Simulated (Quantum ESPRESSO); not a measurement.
# SiC (Moissanite 3C): zone-centre phonons, part 2 of 2

Which modes does SiC (Moissanite 3C) have at the zone centre?

Quantum ESPRESSO 7.5; DFT LDA, scalar-relativistic, plane waves, JTH PAW pseudopotentials.

So far. Step 2 (A first look): A gap of 1.3 eV opens on this mesh, so the crystal is taken as an insulator; the start stands at -4.7 GPa. Step 4 (Self-consistent run for the response): The cell stands at -0.045 GPa, close enough for phonons. The relaxed cell has a = 4.327 Å (conventional setting).

## Step 5: Zone-centre response

At q = 0 one unit cell holds all displacements; symmetry groups them into irreducible representations that are solved one by one. The response to a field gives ε∞ and the Born charges, which polar modes need.

Contents of ph.in:

```
phonons
&INPUTPH
  prefix = 'x'
  outdir = './tmp'
  fildyn = 'g.dyn'
  tr2_ph = 1.0d-18
  epsil  = .true.
/
0.000000000000 0.000000000000 0.000000000000
```

The run is started by

```
$ OMP_NUM_THREADS=1 mpirun -n 4 ph.x -nk 4 -in ph.in > ph.out
```

Log:

```text
[banners, grids, parts of the stress and lines that vanish by symmetry left out]
[banner, memory and clock lines left out]
Program PHONON v.7.5

     ./tmp/x.save/

     file Si.upf: wavefunction(s)  0S 0P renormalized
     file C.upf: wavefunction(s)  0S 2P 0P renormalized

     IMPORTANT: XC functional enforced from input :
     Exchange-correlation= PW
                           (   1   4   0   0   0   0   0)
     Any further DFT definition will be discarded
     Please, verify this is what you really want

     G-vector sticks info

     Check: negative core charge=   -0.000011

     negative rho (up, down):  5.581E-03 0.000E+00
     Reading collected, re-writing distributed wavefunctions in ./tmp/

     Number and degeneracy of irreps per q-point
       N         xq(1)         xq(2)         xq(3)   N irreps
       1   0.000000000   0.000000000   0.000000000       2
        3   3

     Calculation of q =    0.0000000   0.0000000   0.0000000

     phonons

     bravais-lattice index     =            2
     lattice parameter (alat)  =       8.1768  a.u.
     unit-cell volume          =     136.6753 (a.u.)^3
     number of atoms/cell      =            2
     number of atomic types    =            2
     kinetic-energy cut-off    =      60.0000  Ry
     charge density cut-off    =     480.0000  Ry
     convergence threshold     =      1.0E-18
     beta                      =       0.7000
     number of iterations used =            4
     Exchange-correlation= PW
                           (   1   4   0   0   0   0   0)

     celldm(1)=    8.17680  celldm(2)=    0.00000  celldm(3)=    0.00000
     celldm(4)=    0.00000  celldm(5)=    0.00000  celldm(6)=    0.00000

     crystal axes: (cart. coord. in units of alat)
               a(1) = ( -0.5000  0.0000  0.5000 )
               a(2) = (  0.0000  0.5000  0.5000 )
               a(3) = ( -0.5000  0.5000  0.0000 )

     reciprocal axes: (cart. coord. in units 2 pi/alat)
               b(1) = ( -1.0000 -1.0000  1.0000 )
               b(2) = (  1.0000  1.0000  1.0000 )
               b(3) = ( -1.0000  1.0000 -1.0000 )

     Atoms inside the unit cell:

     Cartesian axes

     site n.  atom      mass           positions (alat units)
        1  Si     28.0850   tau(    1) = (    0.00000    0.00000    0.00000  )
        2  C      12.0110   tau(    2) = (   -0.25000    0.25000    0.25000  )

     Computing dynamical matrix for
                    q = (   0.0000000   0.0000000   0.0000000 )

     25 Sym.Ops. (with q -> -q+G )

     G cutoff =  812.9209  (  24309 G-vectors)     FFT grid: ( 45, 45, 45)
     G cutoff =  406.4604  (   8609 G-vectors)  smooth grid: ( 30, 30, 30)
     number of k points=    72
                       cart. coord. in units 2pi/alat
        k(    1) = (   0.0000000   0.0000000   0.0000000), wk =   0.0011574
        k(    2) = (  -0.0833333   0.0833333  -0.0833333), wk =   0.0092593
        k(    3) = (  -0.1666667   0.1666667  -0.1666667), wk =   0.0092593
        [... further k-points left out ...]

     PseudoPot. # 1 for Si read from file:
     ./pseudo/Si.upf
     Pseudo is Projector augmented-wave + core cor, Zval =  4.0
     Shape of augmentation charge: BESSEL
     Using radial grid of  988 points,  4 beta functions with:
                l(1) =   0
                l(2) =   0
                l(3) =   1
                l(4) =   1
     Q(r) pseudized with 0 coefficients

     PseudoPot. # 2 for C  read from file:
     ./pseudo/C.upf
     Pseudo is Projector augmented-wave + core cor, Zval =  4.0
     Shape of augmentation charge: SINC**2
     Using radial grid of  920 points,  4 beta functions with:
                l(1) =   0
                l(2) =   0
                l(3) =   1
                l(4) =   1
     Q(r) pseudized with 0 coefficients

     Mode symmetry, T_d (-43m)  point group:

     Electric field:
     Dielectric constant
     Born effective charges as d Force / d E

     Atomic displacements:
     There are    2 irreducible representations

     Representation     1      3 modes -  To be done

     Representation     2      3 modes -  To be done

     Alpha used in Ewald sum =   2.8000

     negative rho (up, down):  5.581E-03 0.000E+00

     Electric Fields Calculation

      iter #   1   av.it.:   5.8
      thresh= 1.000E-02 alpha_mix =  0.700 |ddv_scf|^2 =  1.993E-08

      iter #   2   av.it.:  12.5
      thresh= 1.412E-05 alpha_mix =  0.700 |ddv_scf|^2 =  2.058E-10

      iter #   3   av.it.:  12.6
      thresh= 1.435E-06 alpha_mix =  0.700 |ddv_scf|^2 =  1.012E-11

      iter #   4   av.it.:  12.8
      thresh= 3.182E-07 alpha_mix =  0.700 |ddv_scf|^2 =  5.899E-14

      iter #   5   av.it.:  12.3
      thresh= 2.429E-08 alpha_mix =  0.700 |ddv_scf|^2 =  9.181E-16

      iter #   6   av.it.:  12.2
      thresh= 3.030E-09 alpha_mix =  0.700 |ddv_scf|^2 =  1.404E-17

      iter #   7   av.it.:  12.5
      thresh= 3.748E-10 alpha_mix =  0.700 |ddv_scf|^2 =  1.121E-20

     End of electric fields calculation

          Dielectric constant in cartesian axis

          (       6.934798428       0.000000000       0.000000000 )
          (       0.000000000       6.934798428      -0.000000000 )
          (       0.000000000       0.000000000       6.934798428 )

          Effective charges (d Force / dE) in cartesian axis without acoustic sum rule applied (asr)

           atom    1  Si    Mean Z*:        2.71014
      Ex  (        2.71014       -0.00000        0.00000 )
      Ey  (        0.00000        2.71014        0.00000 )
      Ez  (        0.00000        0.00000        2.71014 )
           atom    2  C     Mean Z*:       -2.71128
      Ex  (       -2.71128        0.00000       -0.00000 )
      Ey  (        0.00000       -2.71128       -0.00000 )
      Ez  (       -0.00000       -0.00000       -2.71128 )

          Effective charges Sum: Mean:       -0.00114
             -0.00114        0.00000       -0.00000
              0.00000       -0.00114       -0.00000
             -0.00000       -0.00000       -0.00114

          Effective charges (d Force / dE) in cartesian axis with asr applied:
           atom    1  Si    Mean Z*:        2.71071
      E*x (        2.71071       -0.00000        0.00000 )
      E*y (       -0.00000        2.71071        0.00000 )
      E*z (        0.00000        0.00000        2.71071 )
           atom    2  C     Mean Z*:       -2.71071
      E*x (       -2.71071        0.00000       -0.00000 )
      E*y (        0.00000       -2.71071       -0.00000 )
      E*z (       -0.00000       -0.00000       -2.71071 )

     Representation #   1 modes #   1   2   3

     Self-consistent Calculation

      iter #   1   av.it.:   5.6
      thresh= 1.000E-02 alpha_mix =  0.700 |ddv_scf|^2 =  1.115E-07

      iter #   2   av.it.:  12.7
      thresh= 3.339E-05 alpha_mix =  0.700 |ddv_scf|^2 =  1.150E-09

      iter #   3   av.it.:  12.9
      thresh= 3.391E-06 alpha_mix =  0.700 |ddv_scf|^2 =  4.286E-11

      iter #   4   av.it.:  12.6
      thresh= 6.547E-07 alpha_mix =  0.700 |ddv_scf|^2 =  1.083E-13

      iter #   5   av.it.:  12.9
      thresh= 3.291E-08 alpha_mix =  0.700 |ddv_scf|^2 =  2.419E-15

      iter #   6   av.it.:  13.1
      thresh= 4.919E-09 alpha_mix =  0.700 |ddv_scf|^2 =  1.173E-17

      iter #   7   av.it.:  12.9
      thresh= 3.425E-10 alpha_mix =  0.700 |ddv_scf|^2 =  1.752E-19

     End of self-consistent calculation

     Convergence has been achieved

     Representation #   2 modes #   4   5   6

     Self-consistent Calculation

      iter #   1   av.it.:   5.0
      thresh= 1.000E-02 alpha_mix =  0.700 |ddv_scf|^2 =  8.788E-09

      iter #   2   av.it.:  13.1
      thresh= 9.375E-06 alpha_mix =  0.700 |ddv_scf|^2 =  6.516E-10

      iter #   3   av.it.:  13.1
      thresh= 2.553E-06 alpha_mix =  0.700 |ddv_scf|^2 =  3.485E-12

      iter #   4   av.it.:  13.2
      thresh= 1.867E-07 alpha_mix =  0.700 |ddv_scf|^2 =  6.772E-14

      iter #   5   av.it.:  13.4
      thresh= 2.602E-08 alpha_mix =  0.700 |ddv_scf|^2 =  2.844E-16

      iter #   6   av.it.:  13.2
      thresh= 1.686E-09 alpha_mix =  0.700 |ddv_scf|^2 =  4.031E-18

      iter #   7   av.it.:  13.0
      thresh= 2.008E-10 alpha_mix =  0.700 |ddv_scf|^2 =  6.678E-20

     End of self-consistent calculation

     Convergence has been achieved

     Number of q in the star =    1
     List of q in the star:
          1   0.000000000   0.000000000   0.000000000

          Dielectric constant in cartesian axis

          (       6.934798428       0.000000000       0.000000000 )
          (       0.000000000       6.934798428      -0.000000000 )
          (       0.000000000       0.000000000       6.934798428 )

          Effective charges (d Force / dE) in cartesian axis without acoustic sum rule applied (asr)

           atom    1  Si    Mean Z*:        2.71014
      Ex  (        2.71014       -0.00000        0.00000 )
      Ey  (        0.00000        2.71014        0.00000 )
      Ez  (        0.00000        0.00000        2.71014 )
           atom    2  C     Mean Z*:       -2.71128
      Ex  (       -2.71128        0.00000       -0.00000 )
      Ey  (        0.00000       -2.71128       -0.00000 )
      Ez  (       -0.00000       -0.00000       -2.71128 )

          Effective charges Sum: Mean:       -0.00114
             -0.00114        0.00000       -0.00000
              0.00000       -0.00114       -0.00000
             -0.00000       -0.00000       -0.00114

          Effective charges (d Force / dE) in cartesian axis with asr applied:
           atom    1  Si    Mean Z*:        2.71071
      E*x (        2.71071       -0.00000        0.00000 )
      E*y (       -0.00000        2.71071        0.00000 )
      E*z (        0.00000        0.00000        2.71071 )
           atom    2  C     Mean Z*:       -2.71071
      E*x (       -2.71071        0.00000       -0.00000 )
      E*y (        0.00000       -2.71071       -0.00000 )
      E*z (       -0.00000       -0.00000       -2.71071 )

     Diagonalizing the dynamical matrix

     q = (    0.000000000   0.000000000   0.000000000 )

 **************************************************************************
     freq (    1) =       0.006491 [THz] =       0.216501 [cm-1]
     freq (    2) =       0.006491 [THz] =       0.216501 [cm-1]
     freq (    3) =       0.006491 [THz] =       0.216501 [cm-1]
     freq (    4) =      23.946941 [THz] =     798.783956 [cm-1]
     freq (    5) =      23.946941 [THz] =     798.783956 [cm-1]
     freq (    6) =      23.946941 [THz] =     798.783956 [cm-1]
 **************************************************************************

     Mode symmetry, T_d (-43m)  point group:

     freq (   1-   3) =          0.2  [cm-1]   --> T_2  G_15 P_4   I+R
     freq (   4-   6) =        798.8  [cm-1]   --> T_2  G_15 P_4   I+R
```

It took 44 s on 4 MPI ranks of Arm Neoverse V1, shared host; 2.9 min of CPU time.

Read from the output:

```yaml
miss_of_the_charge_sum_rule: 0.001140 e
largest_acoustic_frequency_at_the_zone_centre_before_the_sum_rule: 0.22 cm⁻¹
highest_optical_zone_centre_mode_no_lo_to_term: 798.8 cm⁻¹
lowest_optical_zone_centre_mode: 798.8 cm⁻¹
mean_high_frequency_dielectric_constant: 6.935
largest_born_charge_in_size_third_of_the_trace: 2.711 e
```

Born charge (rows field, columns displacement), before the sum rule (e), principal values of the symmetric part by kind of site:

| atom | atoms with these values | low | middle | high | mean |
| --- | --- | --- | --- | --- | --- |
| Si1 | 1 | 2.71 | 2.71 | 2.71 | 2.71 |
| C2 | 1 | -2.71 | -2.71 | -2.71 | -2.71 |

In full for Si1:

```
2.71 0.00 0.00
0.00 2.71 0.00
0.00 0.00 2.71
```

High-frequency dielectric tensor:

```
6.93 0.00 0.00
0.00 6.93 0.00
0.00 0.00 6.93
```

The acoustic modes at Γ come out as far as 0.2 cm⁻¹ from zero, where they should vanish, a small numerical error; the Born charges miss their sum rule by 0.0011 e, which is good.

## Step 6: Zone-centre analysis

A rigid shift of the crystal must cost nothing, but grids and finite bases break this; the acoustic sum rule is imposed before the matrix is diagonalised again. With Born charges the intensities follow, and the static dielectric tensor.

Contents of dynmat.in:

```
&INPUT
  fildyn = 'g.dyn'
  asr    = 'simple'
  fileig = 'dynmat.eig'
  lperm  = .true.
/
```

The run is started by

```
$ dynmat.x -in dynmat.in > dynmat.out
```

Log:

```text
[banner, memory and clock lines left out]
Program DYNMAT v.7.5

     Reading Dynamical Matrix from file g.dyn
     ...Force constants read
     ...epsilon and Z* read
     A direction for q was not specified:TO-LO splitting will be absent

     Polarizability (A^3 units)
     multiply by 0.335766 for Clausius-Mossotti correction
         9.565104    0.000000    0.000000
         0.000000    9.565104    0.000000
         0.000000   -0.000000    9.565104

     IR activities are in (D/A)^2/amu units

# mode   [cm-1]    [THz]      IR
    1     -0.00   -0.0000    0.0000
    2      0.00    0.0000    0.0000
    3      0.00    0.0000    0.0000
    4    798.78   23.9469   20.1503
    5    798.78   23.9469   20.1503
    6    798.78   23.9469   20.1503

Electronic dielectric permittivity tensor (relative, adimensional)
         6.934798    0.000000    0.000000
         0.000000    6.934798    0.000000
         0.000000   -0.000000    6.934798

 ... with zone-center polar mode contributions
        10.260495   -0.000000    0.000000
        -0.000000   10.260495   -0.000000
         0.000000   -0.000000   10.260495
```

The job ended after 0.45 s (1 thread).

This step gave:

- mean static dielectric constant: 10.26

Unit eigenvectors of the mass-weighted matrix after the sum rule; no LO-TO term. The modes at Γ (shares of kinetic energy by element, %):

| mode | frequency (cm⁻¹) | symmetry | Si % | C % |
| --- | --- | --- | --- | --- |
| 1 | 0.0 | acoustic | 70 | 30 |
| 2 | 0.0 | acoustic | 70 | 30 |
| 3 | 0.0 | acoustic | 70 | 30 |
| 4 | 798.8 | T2 | 30 | 70 |
| 5 | 798.8 | T2 | 30 | 70 |
| 6 | 798.8 | T2 | 30 | 70 |

Displacements in mode 4 (798.8 cm⁻¹), the largest set to 1:
```
Si1  0.00 -0.43  0.12
C2   0.00  1.00 -0.29
```

Degenerate modes summed, no LO-TO term. Infrared lines, with heights relative to the strongest:

| position (cm⁻¹) | lines merged | label | IR intensity, relative |
| --- | --- | --- | --- |
| 799 | 3 | T2 | 100 |

Static dielectric tensor (ions relaxed, fixed cell):

```
10.26  0.00  0.00
 0.00 10.26  0.00
 0.00  0.00 10.26
```

The rule moves no optical mode by more than 0.1 cm⁻¹.

## Step 7: The LO-TO splitting (1 0 0)

A longitudinal polar mode sets up a macroscopic field that stiffens it; the term hangs on the direction from which q goes to zero.

Contents of dynmat.in:

```
&INPUT
  fildyn = 'g.dyn'
  asr    = 'simple'
  fileig = 'dynmat.eig'
  q(1)   = 1.0
  q(2)   = 0.0
  q(3)   = 0.0
/
```

The run is started by

```
$ dynmat.x -in dynmat.in > dynmat.out
```

Log:

```text
[banner, memory and clock lines left out]
Program DYNMAT v.7.5

     Reading Dynamical Matrix from file g.dyn
     ...Force constants read
     ...epsilon and Z* read

     Polarizability (A^3 units)
     multiply by 0.335766 for Clausius-Mossotti correction
         9.565104    0.000000    0.000000
         0.000000    9.565104    0.000000
         0.000000   -0.000000    9.565104

     IR activities are in (D/A)^2/amu units

# mode   [cm-1]    [THz]      IR
    1     -0.00   -0.0000    0.0000
    2      0.00    0.0000    0.0000
    3      0.00    0.0000    0.0000
    4    798.78   23.9469   20.1503
    5    798.78   23.9469   20.1503
    6    971.62   29.1284   20.1503
```

Elapsed: 0.45 s, on 1 thread.

This step gave:

```
highest mode moved by the LO-TO term : 971.6 cm⁻¹
```

Zone-centre frequencies as printed; negative means imaginary. Modes:

| mode | frequency (cm⁻¹) |
| --- | --- |
| 1 | 0 |
| 2 | 0 |
| 3 | 0 |
| 4 | 798.8 |
| 5 | 798.8 |
| 6 | 971.6 |

The field moves one mode, from 799 to 972 cm⁻¹; the others stay.

## Step 8: What came out

| Item | Value |
| --- | --- |
| space group after relaxation | F-43m |
| volume per atom | 10.1 Å³ |
| gap on the k-mesh | 1.30 eV |
| highest optical zone-centre mode (no LO-TO term) | 798.8 cm⁻¹ |
| highest mode moved by the LO-TO term | 971.6 cm⁻¹ |
| mean high-frequency dielectric constant | 6.93 |
| largest Born charge in size (third of the trace) | 2.71 e |
| mean static dielectric constant | 10.3 |
| imaginary optical modes at the zone centre (no q mesh in this session) | none |

At the LDA level the optical modes of SiC (Moissanite 3C) at the zone centre (no LO-TO term) lie at 799 cm⁻¹. Along the directions run, the highest mode that the macroscopic field moves lies at 972 cm⁻¹. Lattice motion raises the mean dielectric constant from 6.935 to 10.26. The Lyddane-Sachs-Teller relation holds: (ωLO/ωTO)² is 1.48 and ε₀/ε∞ is 1.48. These are harmonic frequencies at zero temperature: anharmonic shifts and linewidths and thermal expansion are left out.

Comparison with the measured values:

```
                         quantity  measured  LDA JTH, Quantum ESPRESSO
           lattice constant a (Å)     4.357             4.327 (-0.7 %)
          ε∞ (mean of the tensor)      6.49              6.93 (+6.9 %)
infrared mode, TO at Gamma (cm⁻¹)     797.5               799 (+0.2 %)
```

Measured values from arxiv:1210.3244 (2012), arxiv:astro-ph/9903031 (1999) and arxiv:0803.1210 (2008).

Verdict: The lattice constant a is off by -0.7 %: good agreement. The ε∞ is off by +6.9 %: good agreement. The infrared mode is off by +0.2 %: good agreement. The grades are ours: good and fair within 0.7 and 1.5 % for the lattice constant a, 7 and 18 % for the ε∞ and 3 and 7 % for the infrared mode. For lattice constants and infrared mode the calculation has a static lattice, without zero-point motion or thermal expansion (measured at up to 292 K).

[Host names and launcher messages were left out of these logs when they were recorded.]

[Logs are printed without paths, hosts, clocks, repeated set-up lines and the standing remarks that a program may print on its own settings, such as how far it seeks lower states.]

[Hosts, paths, dates, database ids (printed as entryN), source tags and the programs' standing remarks are cut or masked in the printed files.]
